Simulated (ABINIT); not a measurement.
# WS2 (Tungstenite): G0W0 with and without spin-orbit coupling

Wanted: the effect of spin-orbit coupling on the quasiparticle gap of WS2 (Tungstenite).

Main program and level: ABINIT 10.8.3; PBE and many-body steps on it, plane waves.

Most raw output is cut from this account.

## 1. Starting point

Symmetry: P6_3/mmc, No. 194, hexagonal system. Conventional cell: a = 3.153 Å, b = 3.153 Å, c = 12.323 Å, α = 90.00°, β = 90.00°, γ = 120.00°. W has 6 S at 2.40 Å nearest. Nearest to S lie 3 W at 2.40 Å. Farther neighbours and most contacts between anions are not listed.

Coordinates:

```cif
data_structure
_symmetry_space_group_name_H-M 'P6_3/mmc'
_symmetry_Int_Tables_number 194
_cell_length_a 3.1532
_cell_length_b 3.1532
_cell_length_c 12.3230
_cell_angle_alpha 90.000
_cell_angle_beta 90.000
_cell_angle_gamma 120.000
_cell_volume 106.11
loop_
_atom_site_label
_atom_site_type_symbol
_atom_site_symmetry_multiplicity
_atom_site_Wyckoff_symbol
_atom_site_fract_x
_atom_site_fract_y
_atom_site_fract_z
_atom_site_occupancy
W1 W 2 c 0.33333 0.66667 0.25000 1
S1 S 4 f 0.33333 0.66667 0.62250 1
```

The cell and positions come from the Crystallography Open Database and are kept as given unless a step says otherwise. Spin-orbit coupling is left out unless a step names it.

## 2. Empty states on the mesh, 3×3×1 mesh, 289 bands

This step: ABINIT 10.8.3; DFT, PBE, plane waves, norm-conserving pseudopotentials.

The sums over transitions need many empty states on a uniform mesh; this step solves for them.

run.abi reads:

```
acell 3*1.0 Angstrom
rprim 
  3.153199999992 0.000000000002 0.000000000000
  -1.576599999998 2.730751303206 0.000000000000
  0.000000000000 0.000000000000 12.323000000000
ntypat 2
znucl 74 16
natom 6
typat 1 1 2 2 2 2
xred 
  0.333333333333 0.666666666667 0.250000000000
  0.666666666667 0.333333333333 0.750000000000
  0.333333333333 0.666666666667 0.622500000000
  0.666666666667 0.333333333333 0.122500000000
  0.333333333333 0.666666666667 0.877500000000
  0.666666666667 0.333333333333 0.377500000000
pp_dirpath "pseudos"
pseudos "W.upf, S.upf"
ecut 31
ngkpt 3 3 1
nshiftk 1
shiftk 0 0 0
kptopt 1
chksymbreak 0
iscf -2
irdden 1
istwfk *1
nband 289
nbdbuf 26
tolwfr 1e-09
nstep 60
prtvol 0
indata_prefix "in"
outdata_prefix "out"
tmpdata_prefix "tmp"
```

Command:

```sh
$ OMP_NUM_THREADS=1 mpirun -n 3 abinit run.abi > log
```

It took 85 s on 3 MPI ranks of Arm Neoverse V2, shared host; peak memory 0.37 GiB.

This step gave:

- gap: 1.305 eV
- k of the valence top: 0, 0, 0
- k of the conduction bottom: 0.3333, 0.3333, 0
- least direct gap: 1.837 eV
- k points computed: 3
- lowest point of the top converged band, above the valence top: 85.5556 eV

On this mesh the gap is 1.305 eV.

The density comes from a self-consistent run that is not shown.

## 3. Screening, 3×3×1 mesh, 263 bands, screening to 182.3 eV

The RPA dielectric matrix is built and inverted for each q.

This step: RPA screening on PBE, plane waves, norm-conserving pseudopotentials.

Edit run.abi of step 2 so:

```diff
@@ -24,10 +24,11 @@
 chksymbreak 0
-iscf -2
-irdden 1
 istwfk *1
-nband 289
-nbdbuf 26
-tolwfr 1e-09
-nstep 60
-prtvol 0
+occopt 1
+irdwfk 1
+optdriver 3
+nband 263
+ecuteps 6.7
+inclvkb 0
+awtr 1
+symchi 1
 indata_prefix "in"
```

Command:

```sh
$ OMP_NUM_THREADS=1 mpirun -n 4 abinit run.abi > log
```

Run time: 27 s. Hardware: 4 MPI ranks; peak memory 1 GiB.

This step gave:

| Item | Value |
| --- | --- |
| ε∞ with local fields, on this mesh, along the program's q direction | 18.03 |
| the same without local fields | 20.39 |
| plasma frequency | 25.99 eV |
| plane waves in the screening matrix | 603 |

Local fields lower ε∞ by 12 %. On a Γ-centred mesh this coarse the value itself is usually too large, while a short band sum pulls it down.

## 4. Scalar-relativistic

The self-energy is evaluated for the states that the input lists, and the levels follow from it, in one-shot runs by the linearised quasiparticle equation.

This step: G0W0 on PBE, plane waves, norm-conserving pseudopotentials.

Edit run.abi of step 3 so:

```diff
@@ -27,8 +27,17 @@
 irdwfk 1
-optdriver 3
+optdriver 4
 nband 263
+gwcalctyp 0
+ecutsigx 31
+symsigma 1
+nkptgw 2
+kptgw 
+  0.0000000000 0.0000000000 0.0000000000
+  0.3333333333 0.3333333333 0.0000000000
+bdgw 
+  25 28
+  25 28
 ecuteps 6.7
-inclvkb 0
-awtr 1
-symchi 1
+irdscr 1
+ppmodel 1
 indata_prefix "in"
```

The job ended after 29 s (4 MPI ranks; peak memory 1.2 GiB).

Numbers from this step:

* G0W0 gap on the points computed: 1.978 eV
* starting gap on the mesh: 1.305 eV
* k of the valence top: 0, 0, 0
* k of the conduction bottom: 0.3333, 0.3333, 0
* Z at the valence top: 0.783
* Z at the conduction bottom: 0.785
* least direct G0W0 gap on the computed points: 2.530 eV

The gap on the mesh goes from 1.31 eV to 1.98 eV, a correction of +0.67 eV.

## 5. Empty states on the mesh, 3×3×1 mesh, 578 bands

This step: DFT, PBE with spin-orbit coupling, plane waves, norm-conserving pseudopotentials.

Edit run.abi of step 4 so:

```diff
@@ -19,2 +19,3 @@
 ecut 31
+nspinor 2
 ngkpt 3 3 1
@@ -24,20 +25,10 @@
 chksymbreak 0
+iscf -2
+irdden 1
 istwfk *1
-occopt 1
-irdwfk 1
-optdriver 4
-nband 263
-gwcalctyp 0
-ecutsigx 31
-symsigma 1
-nkptgw 2
-kptgw 
-  0.0000000000 0.0000000000 0.0000000000
-  0.3333333333 0.3333333333 0.0000000000
-bdgw 
-  25 28
-  25 28
-ecuteps 6.7
-irdscr 1
-ppmodel 1
+nband 578
+nbdbuf 52
+tolwfr 1e-09
+nstep 60
+prtvol 0
 indata_prefix "in"
```

Command:

```sh
$ OMP_NUM_THREADS=1 mpirun -n 3 abinit run.abi > log
```

Run time: 14 min. Hardware: 3 MPI ranks; peak memory 0.77 GiB; 43 min of CPU time.

This step gave:

```
gap                                                           : 1.233 eV
k of the valence top                                          : 0, 0, 0
k of the conduction bottom                                    : 0.3333, 0.3333, 0
least direct gap                                              : 1.649 eV
k points computed                                             : 3
lowest point of the top converged band, above the valence top : 85.5129 eV
```

On this mesh the gap is 1.233 eV.

The density comes from a self-consistent run that is not shown, made with spin-orbit coupling and fully relativistic files.

## 6. Screening, 3×3×1 mesh, 526 bands, screening to 182.3 eV

This step: RPA screening on PBE with spin-orbit coupling, plane waves, norm-conserving pseudopotentials.

Edit run.abi of step 5 so:

```diff
@@ -25,10 +25,11 @@
 chksymbreak 0
-iscf -2
-irdden 1
 istwfk *1
-nband 578
-nbdbuf 52
-tolwfr 1e-09
-nstep 60
-prtvol 0
+occopt 1
+irdwfk 1
+optdriver 3
+nband 526
+ecuteps 6.7
+inclvkb 0
+awtr 1
+symchi 1
 indata_prefix "in"
```

Command:

```sh
$ OMP_NUM_THREADS=1 mpirun -n 4 abinit run.abi > log
```

Wall time 3.2 min (4 MPI ranks); peak memory 3 GiB; 13 min of CPU time.

This step gave:

```
ε∞ with local fields, on this mesh, along the program's q direction : 18.91
the same without local fields                                       : 21.35
plasma frequency                                                    : 25.99 eV
plane waves in the screening matrix                                 : 603
```

## 7. With spin-orbit coupling

This step: G0W0 on PBE with spin-orbit coupling, plane waves, norm-conserving pseudopotentials.

Edit run.abi of step 6 so:

```diff
@@ -28,8 +28,17 @@
 irdwfk 1
-optdriver 3
+optdriver 4
 nband 526
+gwcalctyp 0
+ecutsigx 31
+symsigma 0
+nkptgw 2
+kptgw 
+  0.0000000000 0.0000000000 0.0000000000
+  0.3333333333 0.3333333333 0.0000000000
+bdgw 
+  49 56
+  49 56
 ecuteps 6.7
-inclvkb 0
-awtr 1
-symchi 1
+irdscr 1
+ppmodel 1
 indata_prefix "in"
```

Run time: 9.2 min. Hardware: 4 MPI ranks; peak memory 2.7 GiB; 37 min of CPU time.

This step gave:

```
G0W0 gap on the points computed              : 1.894 eV
starting gap on the mesh                     : 1.233 eV
k of the valence top                         : 0, 0, 0
k of the conduction bottom                   : 0.3333, 0.3333, 0
Z at the valence top                         : 0.783
Z at the conduction bottom                   : 0.785
least direct G0W0 gap on the computed points : 2.354 eV
```

Against G0W0 in ABINIT (3×3×1 mesh, 263 bands, screening to 182.3 eV, Godby-Needs plasmon pole), the gap moves by −0.084 eV.

## 8. The runs together

Times are wall times on 4 MPI ranks of Arm Neoverse V2, shared host, good to a factor of about two. A run's time includes the screening step that it read.

| run | mesh | bands | screening cutoff (eV) | DFT gap (eV) | gap on the mesh (eV) | direct (eV) | ε∞ used | time |
| --- | --- | --- | --- | --- | --- | --- | --- | --- |
| scalar-relativistic | 3×3×1 | 263 | 182.3 | 1.305 | 1.978 | 2.530 | 18.03 | 56 s |
| with spin-orbit coupling | 3×3×1 | 526 | 182.3 | 1.233 | 1.894 | 2.354 | 18.91 | 12 min |

## 9. Summary of results

```
scalar-relativistic      : 1.978 eV
with spin-orbit coupling : 1.894 eV
known limits             : not at the basis limit; screening head approximate; no spin-orbit coupling in some runs; coarse k mesh
```

**Reading.** With spin-orbit coupling: −0.084 eV against scalar-relativistic, −0.072 eV of it in the start. Bands and cutoff are finite, so the gap is not at the basis limit. The miss can reach some tenths of an eV and take either sign; the mesh is an error of its own. In the G0W0 runs levels were corrected at 2 k points alone, so a gap called «on the mesh» is the least over those, and an edge elsewhere would be missed. The 3×3×1 mesh is coarse for this cell, which bears on the long-range parts of exchange and screening. The long-wavelength limit of the screening leaves out the non-local commutator, which shifts ε∞.

[Paths, hosts, dates, memory and timing lines, banners, echoed tables and standing remarks are left out of the program output.]

[Logs are printed without paths, hosts, clocks, repeated set-up lines and the standing remarks that a program may print on its own settings, such as how far it seeks lower states.]

[Runs of the session that timed out or met a known fault of the program may be left out.]

[Hosts, paths, dates, database ids (printed as entryN), source tags and the programs' standing remarks are cut or masked in the printed files.]

[G0W0 gaps are taken among the corrected bands and points alone; a level outside them can change the order at an edge.]

[Where the unnamed code stands beside ABINIT at settings called matched, ABINIT's density can come from a denser mesh and the files from another edition; pairs whose starting gaps differed by over 0.03 eV were left out, so agreement reads better than it is.]
